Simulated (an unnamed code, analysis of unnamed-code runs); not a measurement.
# Migration in CaC2 (C2/m): Li_i hop between interstitial places, charge 0, part 4 of 4

How high is the barrier when Li changes place in CaC2 (C2/m)? The case: Li_i hop between interstitial places, charge 0, in a cell of 36 host atoms with 1 Li put in.

unnamed code; plane-wave PAW DFT, r2SCAN; nudged elastic band between two relaxed defect structures.

So far: The structure; Relaxation of the start point, charge 0; Relaxation of the end point, charge 0; Nudged elastic band, charge 0.

### 4. Nudged elastic band, charge 0 (continued)

Images along the path:

| image | path (Å) | energy (eV) | Li37: x, y, z (Å) |
| --- | --- | --- | --- |
| 0 | 0.000 | 0.0000 | -1.738, -3.788, -4.197 |
| 1 | 0.299 | 0.0836 | -1.887, -3.800, -4.080 |
| 2 | 0.597 | 0.3165 | -2.087, -3.806, -3.932 |
| 3 | 0.896 | 0.5614 | -2.304, -3.810, -3.774 |
| 4 | 1.194 | 0.6672 | -2.521, -3.813, -3.604 |
| 5 | 1.497 | 0.5566 | -2.738, -3.817, -3.427 |
| 6 | 1.800 | 0.3038 | -2.948, -3.823, -3.255 |
| 7 | 2.103 | 0.0803 | -3.121, -3.832, -3.072 |
| 8 | 2.407 | 0.0000 | -3.235, -3.849, -2.921 |

Read from the output:

```
free energy                           : -28109.2836 eV
total moment                          : 1 μB
integral of the absolute spin density : 1.128 μB
spin contamination                    : 0.002237
barrier forward                       : 0.6672 eV
barrier backward                      : 0.6672 eV
end less start                        : 4.98e-5 eV
hop length                            : 1.967 Å
```

Track of the atom that was set to move:

```csv
image,x (Å),y (Å),z (Å),nearest neighbour,distance (Å)
0,-1.738,-3.788,-4.197,C,2.156
1,-1.887,-3.8,-4.08,C,2.126
2,-2.087,-3.806,-3.932,C,2.068
3,-2.304,-3.81,-3.774,C,2.032
4,-2.521,-3.813,-3.604,C,2.025
5,-2.738,-3.817,-3.427,C,2.046
6,-2.948,-3.823,-3.255,C,2.079
7,-3.121,-3.832,-3.072,C,2.131
8,-3.235,-3.849,-2.921,C,2.155
```

The band met its tolerance of 0.05 eV/Å after 5 iterations, with image 4 on top (the start counts as 0). Li37, which moves farthest between the ends, has 6 C at 2.16 to 2.27 Å nearest at the start and 4 C at 2.03 to 2.07 Å at the top.

### 5. Single point at the start point, PBEsol

Three single points with PBEsol show how much the barrier depends on that choice; lattice and path are kept. The start is shown; top and end are run alike.

This step: plane-wave PAW DFT, PBEsol; single point of a defect supercell on a structure of the r2SCAN path.

Input file q0_M1.start.pbesol/input.yaml:

```yaml
crystal:
  lattice:
    - [0.0, -11.47202954, 0.0]
    - [-7.16182549, 3.82400985, 0.00052577]
    - [2.16598813, 0.0, -7.07814921]
  atoms:
    - { symbol: Ca, position: [0.06936267, 0.20050455, 0.24589416] }
    - { symbol: Ca, position: [0.2476491, 0.28841105, 0.76063508] }
    - { symbol: C, position: [0.31282666, 0.41464394, 0.42625305] }
[... 9 atom lines left out ...]
    - { symbol: Ca, position: [0.40434674, 0.19252254, 0.20877261] }
[... 1 atom line left out ...]
    - { symbol: C, position: [0.63846208, 0.42056556, 0.44286629] }
    - { symbol: C, position: [0.36480699, 0.11028353, 0.54516657] }
[... 2 atom lines left out ...]
    - { symbol: Ca, position: [0.40900429, 0.70276348, 0.23609256] }
    - { symbol: Ca, position: [0.60131957, 0.82077537, 0.77001829] }
    - { symbol: C, position: [0.64497049, 0.9213815, 0.44443581] }
    - { symbol: C, position: [0.35883343, 0.57497265, 0.55250719] }
    - { symbol: C, position: [0.50051342, 0.5341839, 0.91273985] }
[... 7 atom lines left out ...]
    - { symbol: Ca, position: [0.73326404, 0.70051584, 0.25256495] }
[... 2 atom lines left out ...]
    - { symbol: C, position: [0.68313459, 0.58094995, 0.56907888] }
[... 2 atom lines left out ...]
    - { symbol: Li, position: [0.4709233, 0.42206736, 0.59298583] }
basis:
  ecutwfc: 420
  xc_grid: 2
hamiltonian:
  xc: pbesol
kpoints:
  mp_grid: { grid: [1, 1, 1] }
magnetization:
  spin_polarized: true
  initial_magnetization: 1
  spin_locking: { lock_magnetization: hard }
scf:
  occupations: { method: fixed }
  max_iter: 60
output:
  forces: true
  eigenvalues: true
checkpoint:
  write: "../q0_M1.start.pbesol.run"
  compress: false
  write_wavefunctions: false
  write_every: 100000
```

Run with:

```sh
$ dft run input.yaml --threads 4 --pin off --max-ram 7536MiB --backend cpu --events-out ev --progress --plain --runs-dir out
```

Numbers of over 12 decimals in the logs are rounded to 6 here.

Log:

```text
[...]
Crystal: 37 atoms, lattice volume = 581.532 Å³
Basis set: ecut = 420 eV, 11381 PW (Γ), exchange–correlation on 160×120×100 points (8 copies of the dense FFT grid, shifted against one another)
Bands: 147, of which v1, the nominal top of the filled ones, is band 110 counted from 1 (109 counted from 0)
Symmetry: 1 space group operations
[...]
k-points: 1
[...]
Starting moments: Σ|m| = 1 μB on 37 of 37 sites
[...]
SCF iter   1: F=—  HF=-27657.130329 eV  |F-HF|=—  |Δ(HF+E_count)|=         —  Δρ=4.14e-2 (↑4.03e-2 ↓4.14e-2)  dr2=3.46e1  dr2_m=3.16e-2  M=1.000 μB ∫|m|=1.016 μB  β_m=0.30  ethr=3.10e-3  ⟨swp⟩=4.0  Hψ=1088  notcnv=0  defer=58
[...]
Internal energy: -27645.529714 eV  (E = F + TS)
E sigma→0 (E₀):  -27645.529714 eV
Fermi energy:    7.107632 (↑ 7.107632, ↓ 4.271128) eV
[...]
--- Forces (eV/Å), atoms counted from 1 ---
  atom   1  Ca    -0.01601918    -0.00049834     0.00451878
  atom   2  Ca     0.02726735     0.02861454    -0.02484327
  atom   3  C      0.51864630    -0.06608190     0.50827129
  [... 9 atoms left out ...]
  atom  13  Ca    -0.00610862     0.01109062     0.00452128
  [... 1 atom left out ...]
  atom  15  C      0.51505903    -0.05406554     0.52116763
  atom  16  C     -0.62984359     0.07798780    -0.37883003
  [... 3 atoms left out ...]
  atom  20  Ca    -0.01733263    -0.01471869     0.03006353
  atom  21  C      0.53517427    -0.04684904     0.51778749
  atom  22  C     -0.50936010     0.02803551    -0.52056599
  atom  23  C     -0.37046159     0.11974188     0.43726012
  [... 10 atoms left out ...]
  atom  34  C     -0.50574022     0.07581692    -0.51310891
  [... 2 atoms left out ...]
  atom  37  Li     0.00135592     0.01076287     0.01190465
  max |Σ_I F_I| component: 5.87e-5 eV/Å
--- Band table (eV) ---
[...]
[key lines of the parts left out:]
SCF converged after 11 iterations
Magnetization: 1.0000 μB (110.0000 up, 109.0000 down)
Free energy (F): -27645.529714 eV
```

The job ended after 6 s (4 threads of Arm Neoverse V1, shared host; peak memory 0.83 GiB; 23 s of CPU time).

Numbers from this step:

* free energy: -27645.5297 eV
* total moment: 1 μB
* integral of the absolute spin density: 1.076 μB
* spin contamination: 9.08e-4

### 6. Barrier from single points, PBEsol

Analysis of the runs above: barrier from PBEsol single points on the r2SCAN path.

It gives:

```
barrier forward  : 0.6486 eV
barrier backward : 0.6484 eV
end less start   : 2.31e-4 eV
```

This gives 0.649 eV against the band's 0.667 eV.

### 7. What came out

| Quantity | Value |
| --- | --- |
| barrier forward | 0.67 eV |
| barrier backward | 0.67 eV |
| end less start | 0.00 eV |
| hop length | 1.97 Å |
| band iterations, as the log counts them | 5 |
| barrier from single points, PBEsol | 0.65 eV |

What this shows: The top of the band lies 0.67 eV above the start and 0.67 eV above the end, which are alike in energy and neighbours. With an assumed prefactor of 1e13 per second it gives one hop a second along this one path at about 260 K; whether such hops link up through the crystal wasn't checked. At the top Li37 stands 2.03 Å from its nearest C, 0.13 Å closer than at the start. Across functionals on this path (r2SCAN 0.667 and PBEsol 0.649 eV) the forward values spread by 0.019 eV. The order of the top as a saddle was not checked for all atoms, so a bent path could be lower. Limits: sampling at the zone centre alone can move energies of charged and open-shell states by tenths of an eV or more in cells of this size; periodic copies of the defect are only 7.4 Å apart; r2SCAN makes the gap too small and tends to spread out bound carriers.

[Logs are printed without paths, hosts, clocks, repeated set-up lines and the standing remarks that a program may print on its own settings, such as how far it seeks lower states.]

[Hosts, paths, dates, database ids (printed as entryN), source tags and the programs' standing remarks are cut or masked in the printed files.]
